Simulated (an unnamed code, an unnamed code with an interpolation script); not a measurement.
# Settings in Wannier-interpolated G0W0: KSnSb (P6_3mc), part 2 of 2

Aim: vary the Wannier model and the GW settings for KSnSb (P6_3mc) and see what the interpolated bands lose.

unnamed code; maximally localised Wannier functions, LDA, plane waves, PAW; PAW set soft_1. Known limits of the many-body steps: not at the basis limit; screening runs away on this mesh; no spin-orbit coupling; coarse k mesh.

So far. Step 3 (Wannier model on 6×6×2): Near the gap the model misses directly solved bands by 17.3 meV r.m.s. and by 85 meV at most in the window tested. This tests the starting bands, not the corrections carried with them. Step 5 (G0W0: 6×6×2 mesh, 724 empty bands, screening to 130 eV …): The G0W0 gap on the mesh is 0.544 eV.

### Step 6. G0W0: 3×3×1 mesh, 724 empty bands, screening to 130 eV, PAW set soft_1 files

Level of this step: G0W0 on LDA, plane waves, PAW; PAW set soft_1 (unnamed code).

Contents of input.yaml:

```yaml
crystal:
  lattice:
    - [4.35, 0.0, 0.0]
    - [-2.175, 3.7672105065, 0.0]
    - [0.0, 0.0, 13.141]
  atoms:
    - { symbol: K, position: [0.3333333333, 0.6666666667, 0.7018] }
    - { symbol: K, position: [0.6666666667, 0.3333333333, 0.2018] }
    - { symbol: Sn, position: [0.0, 0.0, 0.0] }
    - { symbol: Sn, position: [0.0, 0.0, 0.5] }
    - { symbol: Sb, position: [0.3333333333, 0.6666666667, 0.3923] }
    - { symbol: Sb, position: [0.6666666667, 0.3333333333, 0.8923] }
kpoints:
  mp_grid: { grid: [3, 3, 1] }
hamiltonian:
  xc: lda
  pseudopotentials: { kind: paw, paw: { folder: soft_1 }, xc_functional: pbe }
scf:
  occupations: { method: fixed }
gw:
  n_empty_bands: 724
  ecut_chi: 130.0
  qp_bands: [v6, c4]
  screening: { model: contour_deformation }
```

On the command line:

```
$ dft run input.yaml --threads 2 --pin off --max-ram 92160MiB --backend cuda --events-out ev --progress --plain --runs-dir out --devices 1 --max-vram 13GiB
```

Numbers of over 12 decimals in the logs are rounded to 6 here.

The log of the run:

```text
GPUs: using 1 of 1 available (devices: 1).
[...]
GPU FFT provider: cuFFT
GPU libraries: cuBLAS 13.8.2, cuFFT 12.4.0, cuSOLVER 12.3.4
Crystal: 6 atoms, lattice volume = 215.346 Å³
Basis set: ecut = 420 eV, 4225 PW (Γ)
Bands: 46, of which v1, the nominal top of the filled ones, is band 38 counted from 1 (37 counted from 0)
Symmetry: 12 space group operations
[...]
k-points: 3 of 9
[...]
0    40      7.4481    -8.8730    -4.2243   -13.3195  0.6889     7.6801     7.6703  root
[...]
2    39      7.6321    -5.8224    -3.8019    -9.7025  0.7108     7.7108     7.7103  root
     2    40      7.6321    -5.8224    -3.8019    -9.7025  0.7108     7.7108     7.7103  root
     2    41      8.6100    -5.2637    -4.0858    -9.4454  0.7089     8.7084     8.7059  root
     2    42      9.1470    -5.9972    -4.2722   -10.4575  0.7078     9.3335     9.3351  root
[key lines of the parts left out:]
SCF converged after 9 iterations
Free energy (F): -27424.808634 eV
Fermi energy:    6.470833 eV
```

The job ended after 21 s (1 × NVIDIA H100 80GB HBM3 (shared by 6 runs) with 2 threads of AMD EPYC 7R13 (Zen 3), shared host; peak memory 1.6 GiB; 17 s of CPU time).

The G0W0 gap on the mesh is 0.460 eV.

### Step 7. G0W0: 6×6×2 mesh, 336 empty bands, screening to 78 eV, PAW set soft_1 files

input.yaml: that of step 6 with these lines changed.

```diff
@@ -13,3 +13,3 @@
 kpoints:
-  mp_grid: { grid: [3, 3, 1] }
+  mp_grid: { grid: [6, 6, 2] }
 hamiltonian:
@@ -20,4 +20,4 @@
 gw:
-  n_empty_bands: 724
-  ecut_chi: 130.0
+  n_empty_bands: 336
+  ecut_chi: 78
   qp_bands: [v6, c4]
```

The log of the run:

```text
GPUs: using 1 of 1 available (devices: 1).
[...]
GPU FFT provider: cuFFT
GPU libraries: cuBLAS 13.8.2, cuFFT 12.4.0, cuSOLVER 12.3.4
Crystal: 6 atoms, lattice volume = 215.346 Å³
Basis set: ecut = 420 eV, 4225 PW (Γ)
Bands: 46, of which v1, the nominal top of the filled ones, is band 38 counted from 1 (37 counted from 0)
Symmetry: 12 space group operations
[...]
k-points: 14 of 72
[...]
13    38      4.7468   -12.9438     1.2579   -11.5131  0.6910     4.5738     4.5740  root
    13    39      7.5220    -5.9445    -3.4077    -9.5984  0.7268     7.7779     7.7681  root
    13    40      7.5220    -5.9445    -3.4077    -9.5984  0.7268     7.7779     7.7681  root
    13    41      9.0038    -5.7970    -4.0549   -10.1889  0.7106     9.3832     9.3408  root ?
    13    42      9.0038    -5.7970    -4.0549   -10.1889  0.7106     9.3832     9.3408  root ?
[key lines of the parts left out:]
SCF converged after 9 iterations
Free energy (F): -27425.521994 eV
Fermi energy:    6.408027 eV
```

The job ended after 45 s (1 × NVIDIA H100 80GB HBM3 (shared by 6 runs) with 2 threads; peak memory 1.7 GiB; 58 s of CPU time).

The G0W0 gap on the mesh is 0.517 eV.

### Step 8. G0W0: 6×6×2 mesh, 724 empty bands, screening to 130 eV, plasmon pole, PAW set soft_1 files

input.yaml: that of step 7 with these lines changed.

```diff
@@ -20,5 +20,5 @@
 gw:
-  n_empty_bands: 336
-  ecut_chi: 78
+  n_empty_bands: 724
+  ecut_chi: 130.0
   qp_bands: [v6, c4]
-  screening: { model: contour_deformation }
+  screening: { model: godby_needs }
```

The log of the run:

```text
GPUs: using 1 of 1 available (devices: 1).
[...]
GPU FFT provider: cuFFT
GPU libraries: cuBLAS 13.8.2, cuFFT 12.4.0, cuSOLVER 12.3.4
Crystal: 6 atoms, lattice volume = 215.346 Å³
Basis set: ecut = 420 eV, 4225 PW (Γ)
Bands: 46, of which v1, the nominal top of the filled ones, is band 38 counted from 1 (37 counted from 0)
Symmetry: 12 space group operations
[...]
k-points: 14 of 72
[...]
0    40      7.3872    -9.3192    -3.6475   -13.3172  0.7828     7.7386     7.7377  root
[...]
13    39      7.5220    -5.9445    -3.5152    -9.5984  0.7863     7.6607     7.6605  root
    13    40      7.5220    -5.9445    -3.5152    -9.5984  0.7863     7.6607     7.6605  root
    13    41      9.0038    -5.7970    -4.0877   -10.1889  0.7807     9.3090     9.3079  root
    13    42      9.0038    -5.7970    -4.0877   -10.1889  0.7807     9.3090     9.3079  root
[key lines of the parts left out:]
SCF converged after 9 iterations
Free energy (F): -27425.521994 eV
Fermi energy:    6.408027 eV
```

Wall time 8.5 min (1 × NVIDIA H100 80GB HBM3 (shared by 6 runs) with 2 threads); peak memory 8 GiB.

The G0W0 gap on the mesh is 0.534 eV.

### Step 9. Interpolated results

Times are wall times on 1 × NVIDIA H100 80GB HBM3 (shared by 6 runs) with 2 threads of AMD EPYC 7R13 (Zen 3), shared host, good to a factor of about two.

```csv
GW mesh,empty bands,cutoff (eV),frequency,gap on mesh (eV),gap over zone (eV),direct gap (eV),valence width (eV),GW time
6×6×2,724,130,contour deformation,0.544,0.464,0.544,3.800,2.3 min
3×3×1,724,130,contour deformation,0.460,0.397,0.503,3.844,21 s
6×6×2,336,78,contour deformation,0.517,0.443,0.517,3.860,45 s
6×6×2,724,130,plasmon pole,0.534,0.460,0.534,3.939,8.5 min
```

### Step 10. Results

```json
{"6×6×2 mesh, 724 empty bands, screening to 130 eV, PAW set soft_1 files": "0.46 eV", "3×3×1 mesh, 724 empty bands, screening to 130 eV, PAW set soft_1 files": "0.40 eV", "6×6×2 mesh, 336 empty bands, screening to 78 eV, PAW set soft_1 files": "0.44 eV", "6×6×2 mesh, 724 empty bands, screening to 130 eV, plasmon pole, PAW set soft_1 files": "0.46 eV"}
```

In words: The largest change, −0.07 eV in the gap over the zone, comes with 3×3×1 mesh, 724 empty bands, screening to 130 eV, PAW set soft_1 files. The first run is a reference, not a converged one, and where a row moves several settings no single cause can be named. Rows on another GW mesh add that mesh's corrections to the bands of the one model. Coarser Wannier mesh (6×6×2): the miss near the gap goes from 1 (the model on 12×12×4) to 17 meV and the total spread from 74.0 to 65.6 Å². With 3×3×1 mesh, 724 empty bands, screening to 130 eV, PAW set soft_1 files the gap over the zone moves by −0.07 eV and that on the mesh by −0.08 eV. With 6×6×2 mesh, 336 empty bands, screening to 78 eV, PAW set soft_1 files the gap over the zone moves by −0.02 eV and that on the mesh by −0.03 eV. With 6×6×2 mesh, 724 empty bands, screening to 130 eV, plasmon pole, PAW set soft_1 files the gap over the zone moves by −0.004 eV and that on the mesh by −0.01 eV. Gaps over the zone and on the mesh differ where an edge lies off the mesh, or where a GW run starts from another density: the starting gap over the zone is 0.269 eV, on the GW meshes it is 0.358 eV and 0.315 eV. The 6×6×2 mesh is coarse for this cell (its supercell is 26 Å along the shortest edge). The RPA ε∞ on it, from the LDA start, is 18.10 and 27.50; such meshes misread the long-range screening, most where the gap is narrow. The many-body steps are scalar-relativistic: spin-orbit coupling is not in them.

[Paths, hosts, dates, memory and timing lines, banners, echoed tables and standing remarks are left out of the program output.]

[Logs are printed without paths, hosts, clocks, repeated set-up lines and the standing remarks that a program may print on its own settings, such as how far it seeks lower states.]

[Runs of the session that timed out or met a known fault of the program may be left out.]

[Hosts, paths, dates, database ids (printed as entryN), source tags and the programs' standing remarks are cut or masked in the printed files.]
